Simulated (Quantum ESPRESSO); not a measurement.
# BN (P6_3/mmc): functionals and potentials for phonons

Wanted: the same phonon run on BN (P6_3/mmc) at several levels.

Main program and level: Quantum ESPRESSO 7.5; DFT LDA, scalar-relativistic, plane waves, PseudoDojo norm-conserving pseudopotentials.

The database entry behind the starting cell differs from later determinations by our own check (about 0.3 % short, minor phase), so it need not match the best structure at ambient conditions.

### Step 1. Starting point

The structure is hexagonal, space group P6_3/mmc (No. 194). Conventional cell: a = 2.498 Å, b = 2.498 Å, c = 6.636 Å, α = 90.00°, β = 90.00°, γ = 120.00°. Nearest to B lie 3 N at 1.44 Å. Nearest to N lie 3 B at 1.44 Å. Farther neighbours and most contacts between anions are not listed.

### Step 2. A first look

A cheap run with smearing and empty bands tells whether the crystal has a gap, which decides between fixed occupations and smearing later on.

Contents of probe.in:

```
&control
   calculation = 'scf'
   prefix = 'x'
   outdir = './tmp'
   pseudo_dir = './pseudo'
   tprnfor = .true.
   tstress = .true.
   verbosity = 'high'
/
&system
   ibrav = 4
   celldm(1) = 4.72098939
   celldm(3) = 2.65614993
   nat = 4
   ntyp = 2
   ecutwfc = 84.0
   occupations = 'smearing'
   smearing = 'gaussian'
   degauss = 0.01
/
&electrons
   conv_thr = 1.0d-07
   mixing_beta = 0.7
   electron_maxstep = 100
/
ATOMIC_SPECIES
 B      10.8100  B.upf
 N      14.0070  N.upf
ATOMIC_POSITIONS crystal
 B      0.333333333   0.666666667   0.250000000
 B      0.666666667   0.333333333   0.750000000
 N      0.333333333   0.666666667   0.750000000
 N      0.666666667   0.333333333   0.250000000
K_POINTS automatic
 9 9 4 0 0 0
```

On the command line:

```sh
OMP_NUM_THREADS=1 mpirun -n 4 pw.x -nk 4 -in probe.in > probe.out
```

What it wrote:

```text
[banners, grids, parts of the stress and lines that vanish by symmetry left out]
Program PWSCF v.7.5
     bravais-lattice index     =            4
     lattice parameter (alat)  =       4.7210  a.u.
[...]
kinetic-energy cutoff     =      84.0000  Ry
     charge density cutoff     =     336.0000  Ry
     scf convergence threshold =      1.0E-07
[...]
Exchange-correlation= SLA  PW   NOGX NOGC
                           (   1   4   0   0   0   0   0)
[...]
24 Sym. Ops., with inversion, found (12 have fractional translation)
[...]
(     0          1          0      )
                  (     0          0          1      )
[...]
(  0.0000000  1.0000000  0.0000000 )
                  (  0.0000000  0.0000000  1.0000000 )
[...]
(     0         -1          0      )       (  0.0000000 )
[...]
(  0.0000000  0.0000000  1.0000000 )
[...]
number of k points=    36  Gaussian smearing, width (Ry)=  0.0100
[...]
c_bands:  1 eigenvalues not converged
     c_bands:  2 eigenvalues not converged
[...]
End of self-consistent calculation
[...]
the Fermi energy is     6.6050 ev
!    total energy              =     -53.68538144 Ry
[...]
convergence has been achieved in   9 iterations
[...]
atom    1 type  1   force =    -0.00000000   -0.00000000    0.00000000
     atom    2 type  1   force =     0.00000000    0.00000000    0.00000000
     atom    3 type  2   force =     0.00000000    0.00000000   -0.00000000
     atom    4 type  2   force =    -0.00000000   -0.00000000    0.00000000
[...]
Total force =     0.000000     Total SCF correction =     0.000000
[...]
total   stress  (Ry/bohr**3)                   (kbar)     P=      -28.82
[...]
XML data file, charge density, pseudopotentials, collected wavefunctions

   JOB DONE.
```

Wall time 13 s (4 MPI ranks of Arm Neoverse N1, shared host).

Numbers from this step:

* volume per atom: 8.967 Å³
* pressure: -2.882 GPa
* gap on the k-mesh: 4.257 eV

A gap of 4.3 eV opens on this mesh, so the crystal is taken as an insulator; the start stands at -2.9 GPa.

### Step 3. Relaxation

The relaxation runs at a cutoff a fifth above that of the response, since stress converges more slowly with the basis than frequencies do. Forces and stress are brought to rest with tight thresholds.

Contents of relax.in:

```
&control
   calculation = 'vc-relax'
   prefix = 'x'
   outdir = './tmp'
   pseudo_dir = './pseudo'
   tprnfor = .true.
   tstress = .true.
   forc_conv_thr = 2.0d-05
   etot_conv_thr = 1.0d-07
   nstep = 40
/
&system
   ibrav = 4
   celldm(1) = 4.72098939
   celldm(3) = 2.65614993
   nat = 4
   ntyp = 2
   ecutwfc = 101
   occupations = 'fixed'
   nbnd = 10
/
&electrons
   conv_thr = 1.0d-11
   mixing_beta = 0.7
   electron_maxstep = 100
/
&ions
/
&cell
   press_conv_thr = 0.2
/
ATOMIC_SPECIES
 B      10.8100  B.upf
 N      14.0070  N.upf
ATOMIC_POSITIONS crystal
 B      0.333333333   0.666666667   0.250000000
 B      0.666666667   0.333333333   0.750000000
 N      0.333333333   0.666666667   0.750000000
 N      0.666666667   0.333333333   0.250000000
K_POINTS automatic
 9 9 4 0 0 0
```

On the command line:

```sh
OMP_NUM_THREADS=1 mpirun -n 4 pw.x -nk 4 -in relax.in > relax.out
```

What it wrote:

```text
[banners, grids, parts of the stress and lines that vanish by symmetry left out]
[banner, memory and clock lines left out]
Program PWSCF v.7.5

[...]
kinetic-energy cutoff     =     101.0000  Ry
     charge density cutoff     =     404.0000  Ry
     scf convergence threshold =      1.0E-11
[...]
energy convergence thresh.=      1.0E-07
     force convergence thresh. =      2.0E-05
     press convergence thresh. =      2.0E-01
     Exchange-correlation= SLA  PW   NOGX NOGC
                           (   1   4   0   0   0   0   0)
[...]
24 Sym. Ops., with inversion, found (12 have fractional translation)
[...]
number of k points=    36
[...]
End of self-consistent calculation
[...]
highest occupied, lowest unoccupied level (ev):     4.4934    8.7501
!    total energy              =     -53.68541980 Ry
[...]
convergence has been achieved in  20 iterations
[...]
atom    1 type  1   force =     0.00000000    0.00000000   -0.00000000
     atom    2 type  1   force =     0.00000000   -0.00000000    0.00000000
     atom    3 type  2   force =    -0.00000000   -0.00000000    0.00000000
     atom    4 type  2   force =     0.00000000    0.00000000   -0.00000000
     Total force =     0.000000     Total SCF correction =     0.000000
[...]
total   stress  (Ry/bohr**3)                   (kbar)     P=      -29.03
[...]
number of bfgs steps    =   0
[...]
CELL_PARAMETERS (alat=  4.72098939)
[...]
ATOMIC_POSITIONS (crystal)
B                0.3333333330        0.6666666670        0.2500000000
B                0.6666666670        0.3333333330        0.7500000000
N                0.3333333330        0.6666666670        0.7500000000
N                0.6666666670        0.3333333330        0.2500000000
[...]
New effective cutoffs (rho, wfc):  409.49  102.40
[...]
End of self-consistent calculation
[...]
highest occupied, lowest unoccupied level (ev):     4.6269    8.9186
!    total energy              =     -53.68549260 Ry
[...]
convergence has been achieved in  10 iterations
[...]
atom    1 type  1   force =    -0.00000000    0.00000000    0.00000000
     atom    2 type  1   force =     0.00000000   -0.00000000   -0.00000000
     atom    3 type  2   force =    -0.00000000    0.00000000    0.00000000
     atom    4 type  2   force =     0.00000000   -0.00000000   -0.00000000
     Total force =     0.000000     Total SCF correction =     0.000000
[...]
total   stress  (Ry/bohr**3)                   (kbar)     P=       22.12
[...]
number of bfgs steps    =   1
[...]
CELL_PARAMETERS (alat=  4.72098939)
[...]
ATOMIC_POSITIONS (crystal)
[...]
New effective cutoffs (rho, wfc):  406.87  101.75
[...]
End of self-consistent calculation
[...]
highest occupied, lowest unoccupied level (ev):     4.5751    8.8495
!    total energy              =     -53.68568321 Ry
[...]
convergence has been achieved in  11 iterations
[...]
atom    1 type  1   force =     0.00000000    0.00000000   -0.00000000
     atom    2 type  1   force =    -0.00000000   -0.00000000    0.00000000
     atom    3 type  2   force =     0.00000000    0.00000000   -0.00000000
     atom    4 type  2   force =    -0.00000000   -0.00000000    0.00000000
     Total force =     0.000000     Total SCF correction =     0.000000
[...]
number of bfgs steps    =   6
[...]
highest occupied, lowest unoccupied level (ev):     4.6774    8.9408
!    total energy              =     -53.68575299 Ry
[...]
convergence has been achieved in   8 iterations
[...]
Total force =     0.000000     Total SCF correction =     0.000000
[...]
total   stress  (Ry/bohr**3)                   (kbar)     P=       -1.37
[...]
number of bfgs steps    =   7
[...]
highest occupied, lowest unoccupied level (ev):     4.7361    8.9938
!    total energy              =     -53.68577608 Ry
[...]
convergence has been achieved in   8 iterations
[...]
Total force =     0.000000     Total SCF correction =     0.000000
[...]
total   stress  (Ry/bohr**3)                   (kbar)     P=       -0.80
[...]
number of bfgs steps    =   8
[...]
New effective cutoffs (rho, wfc):  422.26  105.98
[...]
highest occupied, lowest unoccupied level (ev):     4.8181    9.0683
!    total energy              =     -53.68578680 Ry
[...]
convergence has been achieved in   9 iterations
[...]
Total force =     0.000000     Total SCF correction =     0.000000
[...]
total   stress  (Ry/bohr**3)                   (kbar)     P=        0.07
[...]
number of bfgs steps    =   9
[...]
CELL_PARAMETERS (alat=  4.72098939)
[...]
ATOMIC_POSITIONS (crystal)
[...]
New effective cutoffs (rho, wfc):  421.72  105.83
[...]
End of self-consistent calculation
[...]
highest occupied, lowest unoccupied level (ev):     4.8107    9.0616
!    total energy              =     -53.68578689 Ry
[...]
convergence has been achieved in   6 iterations
[...]
atom    1 type  1   force =    -0.00000000   -0.00000000    0.00000000
     atom    2 type  1   force =     0.00000000    0.00000000   -0.00000000
     atom    3 type  2   force =     0.00000000    0.00000000   -0.00000000
     atom    4 type  2   force =     0.00000000   -0.00000000   -0.00000000
     Total force =     0.000000     Total SCF correction =     0.000000
[...]
total   stress  (Ry/bohr**3)                   (kbar)     P=       -0.00
[...]
bfgs converged in  11 scf cycles and  10 bfgs steps
[...]
End of BFGS Geometry Optimization
     Final enthalpy           =     -53.6857868937 Ry
     File ./tmp/x.bfgs deleted, as requested
[...]
CELL_PARAMETERS (alat=  4.72098939)
[...]
ATOMIC_POSITIONS (crystal)
[...]
N                0.3333333330        0.6666666670        0.7500000000
N                0.6666666670        0.3333333330        0.2500000000
[...]
Final scf calculation at the relaxed structure.
[...]
kinetic-energy cutoff     =     101.0000  Ry
     charge density cutoff     =     404.0000  Ry
     scf convergence threshold =      1.0E-13
[...]
press convergence thresh. =      2.0E-01
     Exchange-correlation= SLA  PW   NOGX NOGC
                           (   1   4   0   0   0   0   0)
[...]
24 Sym. Ops., with inversion, found (12 have fractional translation)
[...]
number of k points=    36
[...]
c_bands:  1 eigenvalues not converged
     c_bands:  1 eigenvalues not converged
[...]
End of self-consistent calculation
[...]
highest occupied, lowest unoccupied level (ev):     4.8107    9.0616
!    total energy              =     -53.68578117 Ry
[...]
convergence has been achieved in  16 iterations
[...]
atom    1 type  1   force =    -0.00000000   -0.00000000    0.00000000
     atom    2 type  1   force =     0.00000000    0.00000000   -0.00000000
     atom    3 type  2   force =     0.00000000   -0.00000000    0.00000000
     atom    4 type  2   force =    -0.00000000   -0.00000000    0.00000000
     Total force =     0.000000     Total SCF correction =     0.000000
[...]
total   stress  (Ry/bohr**3)                   (kbar)     P=       -0.02
[...]
XML data file, charge density, pseudopotentials, collected wavefunctions
```

The job ended after 2.1 min (4 MPI ranks; 8.5 min of CPU time).

Step by step:

| step | energy less that of the first step (eV) | largest force (eV/Å) | pressure (GPa) | volume (Å³) |
| --- | --- | --- | --- | --- |
| 1 | 0.0000 | 0.0000 | -2.90 | 35.87 |
| 2 | -0.0010 | 0.0000 | 2.21 | 35.34 |
| 3 | -0.0036 | 0.0000 | -0.19 | 35.55 |
| 4 | -0.0037 | 0.0000 | -0.20 | 35.51 |
| 5 | -0.0038 | 0.0000 | -0.21 | 35.48 |
| 6 | -0.0040 | 0.0000 | -0.20 | 35.42 |
| 7 | -0.0042 | 0.0000 | -0.17 | 35.34 |
| 8 | -0.0045 | 0.0000 | -0.14 | 35.21 |
| 9 | -0.0048 | 0.0000 | -0.08 | 35.02 |
| 10 | -0.0050 | 0.0000 | 0.01 | 34.75 |
| 11 | -0.0050 | 0.0000 | 0.00 | 34.77 |
| 12 | -0.0049 | 0.0000 | 0.00 | 34.77 |

| conventional cell, symmetrised | before | after | change |
| --- | --- | --- | --- |
| a (Å) | 2.498 | 2.489 | -0.4 % |
| b (Å) | 2.498 | 2.489 | -0.4 % |
| c (Å) | 6.636 | 6.481 | -2.3 % |
| volume (Å³/atom) | 8.97 | 8.69 | -3.0 % |

Final coordinates:

```
CELL_PARAMETERS angstrom
2.48907 0.00000 0.00000
-1.24454 2.15560 0.00000
0.00000 0.00000 6.48114
ATOMIC_POSITIONS crystal
B 0.33333 0.66667 0.25000
B 0.66667 0.33333 0.75000
N 0.33333 0.66667 0.75000
N 0.66667 0.33333 0.25000
```

The last row of the table of steps is pw.x's closing run on a basis chosen anew for the final cell, so its energy can jump.

Read from the output:

| Property | Result |
| --- | --- |
| volume per atom | 8.694 Å³ |
| pressure | -0.001667 GPa |
| gap on the k-mesh | 4.251 eV |

The volume changes by -3.0 % from the cell with which this run began.

### Step 4. Ground state

The response is built on this ground state, so it is converged far tighter than an energy would need. With a gap, occupations are fixed, which also allows the response to an electric field.

Contents of scf.in:

```
&control
   calculation = 'scf'
   prefix = 'x'
   outdir = './tmp'
   pseudo_dir = './pseudo'
   tprnfor = .true.
   tstress = .true.
/
&system
   ibrav = 4
   celldm(1) = 4.70366401
   celldm(3) = 2.60383618
   nat = 4
   ntyp = 2
   ecutwfc = 84.0
   occupations = 'fixed'
   nbnd = 10
/
&electrons
   conv_thr = 1.0d-12
   mixing_beta = 0.7
   electron_maxstep = 100
/
ATOMIC_SPECIES
 B      10.8100  B.upf
 N      14.0070  N.upf
ATOMIC_POSITIONS crystal
 B      0.333333333   0.666666667   0.250000000
 B      0.666666667   0.333333333   0.750000000
 N      0.333333333   0.666666667   0.750000000
 N      0.666666667   0.333333333   0.250000000
K_POINTS automatic
 9 9 4 0 0 0
```

On the command line:

```sh
OMP_NUM_THREADS=1 mpirun -n 4 pw.x -nk 4 -in scf.in > scf.out
```

What it wrote:

```text
[banners, grids, parts of the stress and lines that vanish by symmetry left out]
[banner, memory and clock lines left out]
Program PWSCF v.7.5

[...]
kinetic-energy cutoff     =      84.0000  Ry
     charge density cutoff     =     336.0000  Ry
     scf convergence threshold =      1.0E-12
[...]
Exchange-correlation= SLA  PW   NOGX NOGC
                           (   1   4   0   0   0   0   0)
[...]
24 Sym. Ops., with inversion, found (12 have fractional translation)
[...]
number of k points=    36
[...]
End of self-consistent calculation
[...]
highest occupied, lowest unoccupied level (ev):     4.8108    9.0616
!    total energy              =     -53.68574287 Ry
[...]
convergence has been achieved in  20 iterations
[...]
atom    1 type  1   force =    -0.00000000   -0.00000000    0.00000000
     atom    2 type  1   force =     0.00000000    0.00000000   -0.00000000
     atom    3 type  2   force =     0.00000000    0.00000000    0.00000000
     atom    4 type  2   force =     0.00000000   -0.00000000    0.00000000
     Total force =     0.000000     Total SCF correction =     0.000000
[...]
total   stress  (Ry/bohr**3)                   (kbar)     P=       -0.06
[...]
XML data file, charge density, pseudopotentials, collected wavefunctions
```

It took 19 s on 4 MPI ranks.

This step gave:

```yaml
pressure: -0.005667 GPa
```

The cell stands at -0.0057 GPa, close enough for phonons.

(Part 1 of 4 ends here.)

[Host names and launcher messages were left out of these logs when they were recorded.]

[Logs are printed without paths, hosts, clocks, repeated set-up lines and the standing remarks that a program may print on its own settings, such as how far it seeks lower states.]

[Hosts, paths, dates, database ids (printed as entryN), source tags and the programs' standing remarks are cut or masked in the printed files.]
